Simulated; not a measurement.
# V_Zn (−1) in a 72-atom cell of ZnS (F-43m)

Wanted: the geometry of V_Zn at charge −1 in ZnS (F-43m), and the states that it brings. We take a cell of 72 host atoms with 1 Zn taken out.

Method: plane-wave PAW DFT, PBEsol; relaxation and single points of a defect supercell at fixed charge in a uniform background.

### Step 1. The structure

The cell holds 71 atoms: 35 Zn and 36 S. Cell: a = 11.363 Å, b = 11.363 Å, c = 15.150 Å, α = 60.0°, β = 60.0°, γ = 60.0°. It derives from ZnS (space group F-43m). Nearest the centre at fractional (0.333, 0.667, 0.500): S36 at 2.32 Å, S14 at 2.32 Å, S12 at 2.32 Å, S20 at 2.32 Å, Zn21 at 3.79 Å, Zn29 at 3.79 Å, Zn5 at 3.79 Å, Zn23 at 3.79 Å. The cell carries charge −1.

Structure file:

```xyz
71
Lattice="0.0000 8.0345 8.0345 8.0345 0.0000 8.0345 10.7127 10.7127 0.0000" Properties=species:S:1:pos:R:3 pbc="T T T"
Zn    0.0000    0.0000    0.0000
S     4.0173    4.0173    4.0173
Zn    2.6782    2.6782    0.0000
S     6.6954    6.6954    4.0173
Zn    5.3564    5.3564    0.0000
S     9.3736    9.3736    4.0173
Zn    8.0345    8.0345    0.0000
S    12.0518   12.0518    4.0173
Zn    2.6781    0.0000    2.6781
S     6.6954    4.0173    6.6954
Zn    5.3563    2.6782    2.6781
S     9.3736    6.6954    6.6954
Zn    8.0345    5.3564    2.6781
S    12.0518    9.3736    6.6954
Zn   10.7127    8.0345    2.6781
S    14.7299   12.0518    6.6954
Zn    5.3564    0.0000    5.3564
S     9.3736    4.0173    9.3736
Zn    8.0346    2.6782    5.3564
S    12.0518    6.6954    9.3736
Zn   10.7127    5.3564    5.3564
S    14.7300    9.3736    9.3736
Zn   13.3909    8.0345    5.3564
S    17.4082   12.0518    9.3736
Zn    0.0000    2.6781    2.6781
S     4.0173    6.6954    6.6954
Zn    2.6782    5.3563    2.6781
S     6.6954    9.3736    6.6954
Zn    5.3564    8.0345    2.6781
S     9.3736   12.0518    6.6954
Zn    8.0345   10.7127    2.6781
S    12.0518   14.7299    6.6954
Zn    2.6781    2.6781    5.3563
S     6.6954    6.6954    9.3736
Zn    5.3563    5.3563    5.3563
S     9.3736    9.3736    9.3736
Zn    8.0345    8.0345    5.3563
S    12.0518   12.0518    9.3736
Zn   10.7127   10.7127    5.3563
S    14.7299   14.7299    9.3736
Zn    5.3564    2.6781    8.0345
S     9.3736    6.6954   12.0518
Zn    8.0346    5.3563    8.0345
S    12.0518    9.3736   12.0518
S    14.7300   12.0518   12.0518
Zn   13.3909   10.7127    8.0345
S    17.4082   14.7299   12.0518
Zn    0.0000    5.3564    5.3564
S     4.0173    9.3736    9.3736
Zn    2.6782    8.0346    5.3564
S     6.6954   12.0518    9.3736
Zn    5.3564   10.7127    5.3564
S     9.3736   14.7300    9.3736
Zn    8.0345   13.3909    5.3564
S    12.0518   17.4082    9.3736
Zn    2.6781    5.3564    8.0345
S     6.6954    9.3736   12.0518
Zn    5.3563    8.0346    8.0345
S     9.3736   12.0518   12.0518
Zn    8.0345   10.7127    8.0345
S    12.0518   14.7300   12.0518
Zn   10.7127   13.3909    8.0345
S    14.7299   17.4082   12.0518
Zn    5.3564    5.3564   10.7128
S     9.3736    9.3736   14.7300
Zn    8.0346    8.0346   10.7128
S    12.0518   12.0518   14.7300
Zn   10.7127   10.7127   10.7128
S    14.7300   14.7300   14.7300
Zn   13.3909   13.3909   10.7128
S    17.4082   17.4082   14.7300
```

Screening for the image-charge correction: ε∞ = 6.08, ε0 = 8.98, computed on the host (DFPT, PBEsol).

The cell's shortest repeat is 11.4 Å.

The total moment is held at 1 μB.

### Step 2. Relaxation, PBEsol

Random displacements of about 0.04 Å break the site symmetry at the start, so that the relaxation can reach a distorted minimum if there is one. Forces are taken at one point at (¼, ¼, ¼). The cell holds 1 electron more than the neutral one, with a uniform background that keeps it neutral on the whole. The electron count is odd, so at least one spin is unpaired; this run locks the moment at 1 μB.

Input file qm1_M1.relax/input.yaml:

```yaml
crystal:
  lattice:
    - [0.0, 2.67817585, 2.67817585]
    - [2.67817585, 0.0, 2.67817585]
    - [2.67817585, 2.67817585, 0.0]
  atoms:
    - { symbol: Zn, position: [0.0, 0.0, 0.0] }
    - { symbol: S, position: [0.75, 0.75, 0.75] }
  supercell: [3, 3, 4]
  defects: [{ vacancy: 44 }]
total_charge: -1
basis:
  ecutwfc: 420
  xc_grid: 2
hamiltonian:
  xc: pbesol
  pseudopotentials: { kind: paw, paw: { folder: soft_1 }, xc_functional: pbe }
kpoints:
  mp_grid: { grid: [1, 1, 1], shift: [0.25, 0.25, 0.25] }
magnetization:
  spin_polarized: true
  initial_magnetization: 1
  spin_locking: { lock_magnetization: hard }
scf:
  occupations: { method: fixed }
  max_iter: 80
output:
  forces: true
  charged_corrections:
    epsilon: 6.08
    static_epsilon: 8.98
    defect_position: [0.333333, 0.666667, 0.5]
relax:
  f_tol: 0.015
  max_steps: 60
  random_displacement: { amplitude: 0.04, seed: 4178 }
checkpoint:
  write: "../qm1_M1.relax.run"
  compress: false
  write_wavefunctions: true
  write_every: 100000
```

Command:

```
$ dft run input.yaml --threads 32 --pin off --max-ram 84787MiB --backend cuda --events-out ev --progress --plain --runs-dir out --max-vram 78GiB
```

Numbers of over 12 decimals in the logs are rounded to 6 here.

Log:

```text
[... repeated set-up lines and file paths are left out, and long positions are rounded to six places ...]
Engine: dft, aarch64-unknown-linux-gnu
Pseudopotentials: kind: paw
Pseudopotential: Zn, paw, valence charge 12, recommended cutoff 420 eV (normal), soft_1/Zn.paw
Pseudopotential: S, paw, valence charge 6, recommended cutoff 420 eV (normal), soft_1/S.paw
Functional definition: PBEsol
  exchange = pbesol_x
  correlation = pbesol_c
[...]
Crystal: 71 atoms, lattice volume = 1383.088 Å³
Basis set: ecut = 420 eV, 26995 PW (Γ), exchange–correlation on 160×160×216 points (8 copies of the dense FFT grid, shifted against one another)
Bands: 390, of which v1, the nominal top of the filled ones, is band 319 counted from 1 (318 counted from 0)
Symmetry: 1 space group operations
k-points: 1
Non-local potential: Zn, projectors of the file, l = 0: 2, l = 1: 2, l = 2: 3, l = 3: 1
Non-local potential: S, projectors of the file, l = 0: 2, l = 1: 2, l = 2: 1
PAW form: soft (Blöchl's): semilocal exchange-correlation on the pseudo side does not see the compensation charge
PAW frozen core: Zn, regenerated for the run's functional, and the local potential with it (the file was generated under x = pbe(κ = 0.804, μ = 0.219515), c = pbe(β = 0.066725))
PAW frozen core: S, regenerated for the run's functional, and the local potential with it (the file was generated under x = pbe(κ = 0.804, μ = 0.219515), c = pbe(β = 0.066725))
PAW one-centre angular grid: Zn, 590 points (default); XC on 64 Gauss nodes
PAW one-centre angular grid: S, 110 points (default); XC on 64 Gauss nodes
Initial density: superposition of atomic densities (chi_scale 0.1, normalization cell, long waves kept (reshape's long-wave potential 0.17 eV rms))
Starting moments: Σ|m| = 1 μB on 71 of 71 sites
Initial wavefunctions: pseudopotential atomic-orbital guess
[...]
Functional: x = pbesol(κ = 0.804, μ = 0.123457), c = pbesol(β = 0.046)
iter 1 solved again at ethr=1.59e-3 eV; its pass at ethr=3.10e-3 eV (dr2=1.01e1 eV) is discarded
SCF iter   1: F=—  HF=-146737.435154 eV  |Δ(HF+E_count)|=         —  Δρ=1.74e-2 (↑1.65e-2 ↓1.74e-2)  dr2=1.01e1  dr2_m=6.28e-2  M=1.000 μB ∫|m|=1.031 μB  Hψ=3876
preconditioner: auto → Resta (q_TF=auto, 2.398 Å⁻¹)  ε∞=6.3  [insulator: Δε(μ)=0.071 eV  Ē_g=10.981 eV  n_scr=334 (ndim 8)  ℏωp=25.2 eV  f_vac=0.002  ε∞_Penn≈6.3]
spin=Collinear: Resta preconditioning applied to the charge; magnetization (m = ρ↑ − ρ↓) channel mixes plain (no charge-response kernel on spin).
SCF iter   2: F=—  HF=-146736.024806 eV  |Δ(HF+E_count)|=    1.41e0  Δρ=1.14e-2 (↑1.10e-2 ↓1.14e-2)  dr2=4.89e0  dr2_m=2.66e-2  M=1.000 μB ∫|m|=1.039 μB  Hψ=651
[...]
SCF iter  20: F=-146734.983602 eV  HF=-146734.983602 eV  |Δ(HF+E_count)|=   3.79e-8  Δρ=4.89e-7 (↑3.68e-7 ↓4.89e-7)  dr2=1.20e-8  dr2_m=5.89e-10  M=1.000 μB ∫|m|=1.090 μB  Hψ=1360
SCF 1 converged in 20 iterations: F = -146734.983602 eV  dr2 = 1.20e-8
  greatest PAW one-centre occupation: 0.984 electrons in one spin orbital (limit 2), on the Zn atom at site 26 (counted from 0), in its partial waves of l = 2
relax step   1: F+E_penalty+E_count = -146734.98360201 eV  Δ(F+E_penalty+E_count) = +0.000e0 eV  max|allowed force component| = 7.977e-1 eV/Å  Δτ_max = 0.0000 Å  (20 SCF iters, dr2 threshold 5.63e-6 eV, accepted)
[...]
Starting moments: Σ|m| = 1 μB on 71 of 71 sites; this step starts from the density that it was given
[...]
iter 1 solved again at ethr=1.17e-5 eV; its pass at ethr=3.10e-3 eV (dr2=7.43e-2 eV) is discarded
SCF iter   1: F=—  HF=-146735.457573 eV  |Δ(HF+E_count)|=         —  Δρ=1.55e-3 (↑1.46e-3 ↓1.55e-3)  dr2=7.89e-2  dr2_m=1.82e-3  M=1.000 μB ∫|m|=1.088 μB  Hψ=3476
SCF iter   2: F=—  HF=-146735.453932 eV  |Δ(HF+E_count)|=   3.64e-3  Δρ=2.79e-3 (↑1.08e-3 ↓2.79e-3)  dr2=3.34e-1  dr2_m=2.13e-2  M=1.000 μB ∫|m|=1.091 μB  Hψ=653  recentre
[...]
SCF 2 converged in 14 iterations: F = -146735.447906 eV  dr2 = 1.79e-6
[...]
SCF 3 converged in 12 iterations: F = -146735.582176 eV  dr2 = 1.95e-7
[...]
SCF 4 converged in 12 iterations: F = -146735.618432 eV  dr2 = 2.85e-7
[...]
SCF 5 converged in 8 iterations: F = -146735.546716 eV  dr2 = 2.64e-6
[...]
SCF 6 converged in 20 iterations: F = -146735.624624 eV  dr2 = 4.47e-10
[...]
SCF 7 converged in 15 iterations: F = -146735.628386 eV  dr2 = 8.13e-9
[...]
iter 1 solved again at ethr=1.36e-12 eV; its pass at ethr=3.10e-3 eV (dr2=8.66e-9 eV) is discarded
SCF iter   1: F=—  HF=-146735.628386 eV  |Δ(HF+E_count)|=         —  Δρ=4.88e-7 (↑1.24e-7 ↓4.88e-7)  dr2=9.24e-9  dr2_m=6.60e-10  M=1.000 μB ∫|m|=1.100 μB  Hψ=2613
[...]
SCF iter   2: F=—  HF=-146735.628386 eV  |Δ(HF+E_count)|=   1.63e-9  Δρ=2.09e-6 (↑7.84e-8 ↓2.09e-6)  dr2=1.52e-7  dr2_m=1.40e-8  M=1.000 μB ∫|m|=1.100 μB  Hψ=1360  recentre
SCF iter   3: F=-146735.628386 eV  HF=-146735.628386 eV  |Δ(HF+E_count)|=   1.69e-9  Δρ=8.50e-8 (↑8.43e-8 ↓8.50e-8)  dr2=5.92e-10  dr2_m=1.06e-11  M=1.000 μB ∫|m|=1.100 μB  Hψ=1725
SCF 8 converged in 3 iterations: F = -146735.628386 eV  dr2 = 5.92e-10
relax step   8: F+E_penalty+E_count = -146735.62838592 eV  Δ(F+E_penalty+E_count) = -6.170e-9 eV  max|allowed force component| = 6.781e-3 eV/Å  Δτ_max = 0.0000 Å  (3 SCF iters, accepted)
[...]
NSCF: frozen V_eff on 1 k-points
the band table was solved once a step of the walk had ended and its energy, with any forces and stress, was formed, with the checks that follow a solve (4362 applications of the Hamiltonian). They found nothing against the state; [...]
SCF converged after 3 iterations
Magnetization: 1.0000 μB (319.0000 up, 318.0000 down)
Absolute magnetization: 1.1009 μB (∫|ρ↑−ρ↓|, with the PAW one-centre terms)
Spin contamination: 0.0009 ħ² per cell (⟨S²⟩ above its minimum at these occupations)
Per-site moments (μB) at R_I (Å): [(0.000544449, 0.956162), (0.014746, 0.954469), (0.00103304, 0.953493), [... 6 left out ...]
Free energy (F): -146735.628386 eV
Harris-Foulkes:  -146735.628386 eV  (|F-HF|=2.91e-10)
Internal energy: -146735.628386 eV  (E = F + TS)
E sigma→0 (E₀):  -146735.628386 eV
Fermi energy:    5.944856 (↑ 5.910738, ↓ 5.944856) eV
--- Per-component energies (eV) ---
  E_band       = 143.419605
  E_kinetic    = 8998.285041
  E_local      = -79811.764102  (includes V_loc(G=0)·N_el)
  E_nonlocal   = 29985.219773
  E_hartree    = 30396.813730
  E_xc         = -5905.037837
  E_vxc        = -4790.154068  (∫ρ·V_xc dr)
  E_paw        = -86420.394623  (= ΣΔE_a)
  E_vpaw       = -15031.785090  (= ΣTr[D̂ρ^β])
  E_aug_tail   = -0.009054  (compensation charges beyond the density's cutoff)
  E_ewald      = -44008.878944
  E_core_change = 30.137632  (= ΣΔE_core)
  E_smearing   = -0.000000  (= −TS)
  E_closure    = 0.000000  (closes the sum)
  E_deformation_potential = -11.973813  (in the stress; not in F)
  Σ components = -146735.628386   (vs F -146735.628386, Δ=0.00e0)
--- Forces (eV/Å), atoms counted from 1 ---
  atom   1  Zn     0.00079417    -0.00015322    -0.00049520
  atom   2  S      0.00191610     0.00287840    -0.00008959
  [... 2 atoms left out ...]
  atom   5  Zn    -0.00009288     0.00083766    -0.00419386
  [... 1 atom left out ...]
  [... 65 more lines of this table ...]
  max |Σ_I F_I| component: 2.74e-6 eV/Å
--- Charged-cell corrections in eV (Makov–Payne, q = -1.000 e, ε = 8.980) ---
  F (periodic)     = -146735.628386  (uncorrected; the corrections below are reported, never added to it)
  E_corr1          = +0.204535  (monopole, q²α_M/2εL)
  F Makov-Payne    = -146735.423851  (F + E_corr1; no measured alignment; for a localised charge, not one spread in a band: unchecked)
  no potential alignment in this run, which stands beside a crystal: run the host's input off dft write-host-input, and read the two finished runs by dft place-levels (neither reads a slab, a wire or a sheet, whose cell leaves a vacuum)
--- Band table (eV) ---
  k-point 0 ↑: bands = ["-7.4476", "-7.0938", "-7.0238", "-6.9868", "-6.8903", "-6.8854", "-6.8004", "-6.7909", "-6.7184", "-6.6868", [... rest cut ...]
  k-point 0 ↓: bands = ["-7.4351", "-7.0803", "-7.0101", "-6.9691", "-6.8807", "-6.8767", "-6.7841", "-6.7729", "-6.7048", "-6.6719", [... rest cut ...]
--- Relaxed structure (8 steps of the walk, 7 accepted, 0 SCFs on fresh bases) ---
  F+E_penalty+E_count = -146735.62838592 eV   max|allowed force component| = 6.781e-3 eV/Å
  atoms:
    - { symbol: Zn, position: [0.000419, -0.000742, 0.000146] }
    - { symbol: S, position: [0.249677, 0.251010, 0.186932] }
    [... 2 atoms left out ...]
    - { symbol: Zn, position: [0.006330, -0.004336, 0.498907] }
    [... 1 atom left out ...]
  [... 65 more lines of this table ...]
```

Wall time 17 s (1 × NVIDIA GB200 with 32 threads of Arm Neoverse V2, shared host); peak memory 2.1 GiB; 38 s of CPU time.

Relaxation path:

| step | energy less that of the first step (eV) | largest force component (eV/Å) |
| --- | --- | --- |
| 1 | 0.0000 | 0.7977 |
| 2 | -0.4643 | 0.4561 |
| 3 | -0.5986 | 0.1935 |
| 4 | -0.6348 | 0.1312 |
| 5 | -0.5631 | 0.2892 |
| 6 | -0.6410 | 0.0697 |
| 7 | -0.6448 | 0.0068 |
| 8 | -0.6448 | 0.0068 |

Relaxation step 5 was tried and not accepted.

The atoms that moved most (Å, from the sites as typed, ahead of the random displacement, the mean shift of all atoms taken out):

| atom | dx | dy | dz | length |
| --- | --- | --- | --- | --- |
| S12 | 0.078 | 0.082 | 0.093 | 0.146 |
| S14 | -0.078 | -0.059 | 0.083 | 0.129 |
| Zn21 | -0.073 | 0.062 | 0.054 | 0.110 |
| Zn23 | -0.074 | 0.059 | 0.055 | 0.109 |
| Zn43 | 0.066 | 0.051 | -0.066 | 0.106 |
| Zn37 | 0.069 | -0.062 | 0.051 | 0.106 |
| Zn39 | 0.064 | -0.054 | 0.048 | 0.097 |
| Zn46 | -0.057 | -0.049 | -0.058 | 0.095 |

The largest force component ends at 0.0068 eV/Å, within the tolerance of 0.015 eV/Å. The energy fell by 0.64 eV, counted from the randomly displaced start.

Neighbours of the ideal centre at the end:

| atom | distance (Å) |
| --- | --- |
| S12 | 2.173 |
| S14 | 2.191 |
| S20 | 2.270 |
| S36 | 2.282 |
| Zn23 | 3.693 |
| Zn21 | 3.703 |
| Zn37 | 3.705 |
| Zn43 | 3.706 |
| Zn46 | 3.713 |
| Zn39 | 3.717 |
| Zn66 | 3.722 |
| Zn5 | 3.727 |
| Zn29 | 3.732 |
| Zn27 | 3.738 |
| Zn60 | 3.739 |
| Zn68 | 3.747 |

(Part 1 of 2 ends here.)

[Logs are printed without paths, hosts, clocks, repeated set-up lines and the standing remarks that a program may print on its own settings, such as how far it seeks lower states.]

[Hosts, paths, dates, database ids (printed as entryN), source tags and the programs' standing remarks are cut or masked in the printed files.]

[A defect's name tells the site on which it was built; relaxed atoms can leave that site.]

[For some hosts the program warned that the k-mesh of the response run may be too coarse for force constants and the static dielectric constant; such warnings are not shown here.]
